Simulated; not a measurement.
## How many bands does the GW gap of CdMoO4 (I4_1/a) need?

Aim: see how the G0W0 gap of CdMoO4 (I4_1/a) on LDA moves with empty bands and screening cutoff, and what each rung costs.

Program: an electronic-structure code. Level of theory: G0W0 on LDA, plane waves, PAW. Results are calculated unless marked as measured.

Report form: the programs' logs are mostly left out.

## (1) The structure

It takes space group I4_1/a (No. 88, tetragonal). The conventional cell has a = 5.156 Å, b = 5.156 Å, c = 11.196 Å, α = 90.00°, β = 90.00°, γ = 90.00°. Cd has 8 O at 2.40 to 2.41 Å nearest. Nearest to Mo lie 4 O at 1.78 Å. Nearest to O lie 1 Mo at 1.78 Å and 2 Cd at 2.40 to 2.41 Å. Farther neighbours and most contacts between anions are not listed.

Geometry: measured cell, ions relaxed with LDA. The runs that relaxed it are not among those shown. The default PAW set here is soft_2. Its files were made with PBE.

## (2) 134 empty bands, screening to 54 eV

Now the one-shot GW correction: screening in the RPA, then the self-energy of the levels asked for.

The input, input.yaml:

```yaml
crystal:
  lattice:
    - [-2.578, 2.578, 5.598]
    - [2.578, -2.578, 5.598]
    - [2.578, 2.578, -5.598]
  atoms:
    - { symbol: Cd, position: [0.75, 0.25, 0.5] }
    - { symbol: Cd, position: [0.0, 0.0, 0.0] }
    - { symbol: Mo, position: [0.25, 0.75, 0.5] }
    - { symbol: Mo, position: [0.5, 0.5, 0.0] }
    - { symbol: O, position: [0.0069584136, 0.907320453, 0.5872757431] }
    - { symbol: O, position: [0.657320453, 0.57004471, 0.4003620394] }
    - { symbol: O, position: [0.32004471, 0.4196826705, 0.4127242569] }
    - { symbol: O, position: [0.1696826705, 0.2569584136, 0.5996379606] }
    - { symbol: O, position: [0.7430415864, 0.342679547, 0.9127242569] }
    - { symbol: O, position: [0.092679547, 0.67995529, 0.0996379606] }
    - { symbol: O, position: [0.42995529, 0.8303173295, 0.0872757431] }
    - { symbol: O, position: [0.5803173295, 0.9930415864, 0.9003620394] }
kpoints:
  mp_grid: { grid: [4, 4, 4] }
hamiltonian:
  xc: lda
scf:
  occupations: { method: fixed }
gw:
  n_empty_bands: 134
  ecut_chi: 54
  qp_bands: [v4, c4]
  qp_kpoints: band_edges
  screening: { model: contour_deformation }
```

The run is started by

```
$ dft run input.yaml --threads 3 --pin off --max-ram 92160MiB --backend cuda --events-out ev --progress --plain --runs-dir out --devices 1 --max-vram 13GiB
```

The job ended after 38 s (1 × NVIDIA H100 80GB HBM3 (shared by 6 runs) with 3 threads of AMD EPYC 7R13 (Zen 3), shared host; peak memory 1.3 GiB).

Numbers from this step:

| Property | Result |
| --- | --- |
| bands summed | 192 |
| RPA ε∞ on this mesh (eigenvalues) | 4.883, 5.028, 5.028 |
| plane waves in the screening matrix | 123 |
| q-points in the mesh | 64 |
| G0W0 gap on the mesh | 3.960 eV |
| k of the valence top | 0, 0, 0 |
| k of the conduction bottom | 0.25, 0.25, -0.25 |
| starting gap on the mesh | 2.298 eV |
| Z at the valence top | 0.7413 |
| Z at the conduction bottom | 0.7937 |
| least direct G0W0 gap on the computed points | 4.018 eV |

The gap on the mesh goes from 2.30 eV to 3.96 eV, a correction of +1.66 eV. Between the two edge states, bare exchange in place of the xc potential would open the gap by 10.47 eV, and correlation takes back 8.80 eV.

## (3) 379 empty bands, screening to 108 eV

Another rung: the empty bands reach about as high as the screening cutoff, so the two stay in balance.

input.yaml, as its differences from that of step 2:

```diff
@@ -25,4 +25,4 @@
 gw:
-  n_empty_bands: 134
-  ecut_chi: 54
+  n_empty_bands: 379
+  ecut_chi: 108
   qp_bands: [v4, c4]
```

It took 56 s on 1 × NVIDIA H100 80GB HBM3 (shared by 6 runs) with 3 threads; peak memory 1.8 GiB; 96 s of CPU time.

This step gave:

| Item | Value |
| --- | --- |
| bands summed | 437 |
| RPA ε∞ on this mesh (eigenvalues) | 4.845, 4.997, 4.997 |
| plane waves in the screening matrix | 397 |
| q-points in the mesh | 64 |
| G0W0 gap on the mesh | 3.820 eV |
| k of the valence top | 0, 0, 0 |
| k of the conduction bottom | 0.25, 0.25, -0.25 |
| starting gap on the mesh | 2.298 eV |
| Z at the valence top | 0.7326 |
| Z at the conduction bottom | 0.7880 |
| least direct G0W0 gap on the computed points | 3.877 eV |

Against the run with 4×4×4 mesh, 134 empty bands, screening to 54 eV, the gap moves by −0.14 eV.

## (4) 816 empty bands, screening to 180 eV

input.yaml, as its differences from that of step 3:

```diff
@@ -25,4 +25,4 @@
 gw:
-  n_empty_bands: 379
-  ecut_chi: 108
+  n_empty_bands: 816
+  ecut_chi: 180.0
   qp_bands: [v4, c4]
```

Run time: 3.2 min. Hardware: 1 × NVIDIA H100 80GB HBM3 (shared by 6 runs) with 3 threads; peak memory 3.5 GiB.

Numbers from this step:

| Property | Result |
| --- | --- |
| bands summed | 874 |
| RPA ε∞ on this mesh (eigenvalues) | 4.823, 4.974, 4.974 |
| plane waves in the screening matrix | 833 |
| G0W0 gap on the mesh | 3.882 eV |
| k of the valence top | 0, 0, 0 |
| k of the conduction bottom | 0.25, 0.25, -0.25 |
| starting gap on the mesh | 2.298 eV |
| least direct G0W0 gap on the computed points | 3.931 eV |

Against the run with 4×4×4 mesh, 379 empty bands, screening to 108 eV, the gap moves by +0.06 eV.

## (5) Changing the frequency model: 4×4×4 mesh, 816 empty bands, screening to 180 eV, plasmon pole

A plasmon pole stands in for the full frequency dependence of the screening; this run shows what that costs in accuracy.

input.yaml, as its differences from that of step 4:

```diff
@@ -29,2 +29,2 @@
   qp_kpoints: band_edges
-  screening: { model: contour_deformation }
+  screening: { model: godby_needs }
```

The job ended after 3.7 min (1 × NVIDIA H100 80GB HBM3 (shared by 6 runs) with 3 threads; peak memory 8.8 GiB).

This step gave:

| Quantity | Value |
| --- | --- |
| bands summed | 874 |
| plasmon-pole fit frequency | 32.78 eV |
| RPA ε∞ on this mesh (eigenvalues) | 4.823, 4.974, 4.974 |
| plane waves in the screening matrix | 833 |
| G0W0 gap on the mesh | 3.890 eV |
| k of the valence top | 0, 0, 0 |
| k of the conduction bottom | 0.25, 0.25, -0.25 |
| starting gap on the mesh | 2.298 eV |
| least direct G0W0 gap on the computed points | 3.949 eV |

Against the run with 4×4×4 mesh, 816 empty bands, screening to 180 eV, the gap moves by +0.008 eV.

## (6) Changing the files and raising the bands: 4×4×4 mesh, 1209 empty bands, screening to 234 eV, hard PAW files

Other atomic data (hard PAW) test the pseudisation: the cutoff goes from 420 to 930 eV, with the same valence electrons. Bands and screening cutoff change too, so the step is no clean test of the files.

input.yaml, as its differences from that of step 5:

```diff
@@ -22,2 +22,3 @@
   xc: lda
+  pseudopotentials: { kind: paw, source: dft }
 scf:
@@ -25,6 +26,6 @@
 gw:
-  n_empty_bands: 816
-  ecut_chi: 180.0
+  n_empty_bands: 1209
+  ecut_chi: 234.0
   qp_bands: [v4, c4]
   qp_kpoints: band_edges
-  screening: { model: godby_needs }
+  screening: { model: contour_deformation }
```

It took 7.6 min on 1 × NVIDIA H100 80GB HBM3 (shared by 6 runs) with 3 threads; peak memory 8.1 GiB.

Numbers from this step:

```yaml
bands_summed: 1267
rpa_eps_infinity_on_this_mesh_eigenvalues: 4.822, 4.972, 4.972
plane_waves_in_the_screening_matrix: 1233
g0w0_gap_on_the_mesh: 3.907 eV
k_of_the_valence_top: 0, 0, 0
k_of_the_conduction_bottom: 0.25, 0.25, -0.25
starting_gap_on_the_mesh: 2.293 eV
least_direct_g0w0_gap_on_the_computed_points: 3.952 eV
```

Against the run with 4×4×4 mesh, 816 empty bands, screening to 180 eV, the gap moves by +0.03 eV.

## (7) Side by side

Times are wall times on 1 × NVIDIA H100 80GB HBM3 (shared by 6 runs) with 3 threads of AMD EPYC 7R13 (Zen 3), shared host, good to a factor of about two.

```csv
mesh,files,frequency,bands summed,cutoff (eV),start (eV),G0W0 (eV),time,host memory (GiB)
4×4×4,default PAW,contour deformation,192,54,2.298,3.960,38 s,1.3
4×4×4,default PAW,contour deformation,437,108,2.298,3.820,56 s,1.8
4×4×4,default PAW,contour deformation,874,180,2.298,3.882,3.2 min,3.5
4×4×4,default PAW,plasmon pole,874,180,2.298,3.890,3.7 min,8.8
4×4×4,hard PAW,contour deformation,1267,234,2.293,3.907,7.6 min,8.1
```

The parts of the quasiparticle energy at the two band edges (eV; QP = start + Σx + Σc − Vxc):

| run | edge | start | Σx | Σc | Vxc | Z | QP |
| --- | --- | --- | --- | --- | --- | --- | --- |
| 192 bands | valence top | 8.51 | -26.17 | 4.79 | -21.41 | 0.74 | 8.54 |
| 192 bands | conduction bottom | 10.80 | -14.03 | -4.02 | -19.74 | 0.79 | 12.50 |
| 437 bands | valence top | 8.51 | -26.17 | 4.54 | -21.41 | 0.73 | 8.30 |
| 437 bands | conduction bottom | 10.80 | -14.03 | -4.40 | -19.74 | 0.79 | 12.12 |
| 874 bands | valence top | 8.51 | -26.17 | 4.29 | -21.41 | 0.73 | 8.05 |
| 874 bands | conduction bottom | 10.80 | -14.03 | -4.59 | -19.74 | 0.79 | 11.93 |

## (8) Summary of results

* 192 bands, 54 eV: 3.960 eV
* 437 bands, 108 eV: 3.820 eV
* 874 bands, 180 eV: 3.882 eV
* mesh and start: 4×4×4, LDA

From 192 to 874 bands the gap moves by −0.08 eV while the time grows 5.1-fold. Σc changes by −0.50 eV at the valence top and −0.57 eV at the conduction bottom, so the levels themselves move more than the gap between them. The gap turns back along the series, so no limit is drawn from it. The plasmon-pole model gives +0.01 eV against contour deformation, 1 % of the correction, and saved no time in this program. With hard PAW files and 1267 bands the gap is 3.91 eV. A d shell, filled or nearly so, lies near the gap. One-shot GW converges very slowly in bands there, not always from below, and on a semilocal start the gap tends to come out low; starts rich in exact exchange can overshoot instead. The many-body steps are scalar-relativistic: spin-orbit coupling is not in them.

[Paths, hosts, dates, memory and timing lines, banners, echoed tables and standing remarks are left out of the program output.]

[Logs are printed without paths, hosts, clocks, repeated set-up lines and the standing remarks that a program may print on its own settings, such as how far it seeks lower states.]

[Runs of the session that timed out or met a known fault of the program may be left out.]

[Cells called generated may have been cut or substituted from an entry of the Crystallography Open Database or the Materials Project.]

[Hosts, paths, dates, database ids (printed as entryN), source tags and the programs' standing remarks are cut or masked in the printed files.]
